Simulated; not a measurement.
# WC (Qusongite, P-6m2): stress along the axis against strain, fitted and tested on a withheld row

System: WC (Qusongite, P-6m2), 1 C and 1 W in the cell. From the study “WC (Qusongite, P-6m2) under uniaxial strain along c”.

Method: DFT LDA, scalar-relativistic, plane waves, PAW; PAW set soft_1. Settings shared by all rows: cutoff 420 eV. Spin-orbit coupling is left out, which can matter for the heavy elements here. The PAW files were made for PBE; the program adapts parts of them to the functional of the run, but their partial waves stay those of PBE, an approximation that was not tested in this session. Only the zone centre was solved, so an instability at another wavevector cannot show here.

Stress is positive in compression; energies are extrapolated to zero smearing, and E0 is that at rest; the edges not held and the atoms are relaxed in each cell; all runs use 18×18×16 k points and Methfessel-Paxton smearing of 0.2 eV.

Computed values, one withheld:

```csv
strain (%),stress along the axis (GPa)
-4,41.29
-3,30.03
-2,19.51
-1,?
0,0.00
1,-9.20
2,-18.00
3,-26.36
4,-34.26
```

Choose a law, fit it, and give the withheld stress along the axis (strain = -1 %).

**Law.** Hooke's law makes the stress proportional to the strain at first, and higher-order elasticity bends the line, so a cubic is fitted; stress is positive in compression. In symbols, σ = c0 + c1 x + c2 x² + c3 x³, x in %, with stress along the axis in GPa.

**Fit.** Least squares on 8 rows gives c0 = -0.096779, c1 = -9.3459, c2 = 0.22265 and c3 = -0.0060937.

```csv
strain (%),computed,fit,computed − fit
-4,41.29,41.239,0.051
-3,30.03,30.109,-0.079
-2,19.51,19.534,-0.024
0,0.00,-0.097,0.097
1,-9.20,-9.226,0.026
2,-18.00,-17.947,-0.053
3,-26.36,-26.295,-0.065
4,-34.26,-34.308,0.048
```

The slope at zero strain gives a Young’s modulus of −100 c1 = 935 GPa along c.

**Prediction.** At strain = -1 % the law predicts 9.478 GPa. The computed value is 9.57 GPa, 0.092 above the prediction (1.0 % of it). The row lies between fitted rows, so this is an interpolation. The miss is 1.5 times the rms residual of the fit, 0.060.

Measured cost of this study's runs, whether or not they are used above (LDA, WC, 2 atoms, cutoff 420 eV), all on 4 threads of Arm Neoverse V2, shared host:

| run | k-mesh | runs | wall time |
| --- | --- | --- | --- |
| cell relaxation | 9×9×8 | 1 | 2.9 s |
| cell relaxation | 18×18×14 | 1 | 7.6 s |
| cell relaxation | 18×18×16 | 9 | 7.5 to 30 s each |
| DFPT phonons | 18×18×16 | 9 | 19 to 20 s each |

[Logs are printed without paths, hosts, clocks, repeated set-up lines and the standing remarks that a program may print on its own settings, such as how far it seeks lower states.]

[Hosts, paths, dates, database ids (printed as entryN), source tags and the programs' standing remarks are cut or masked in the printed files.]
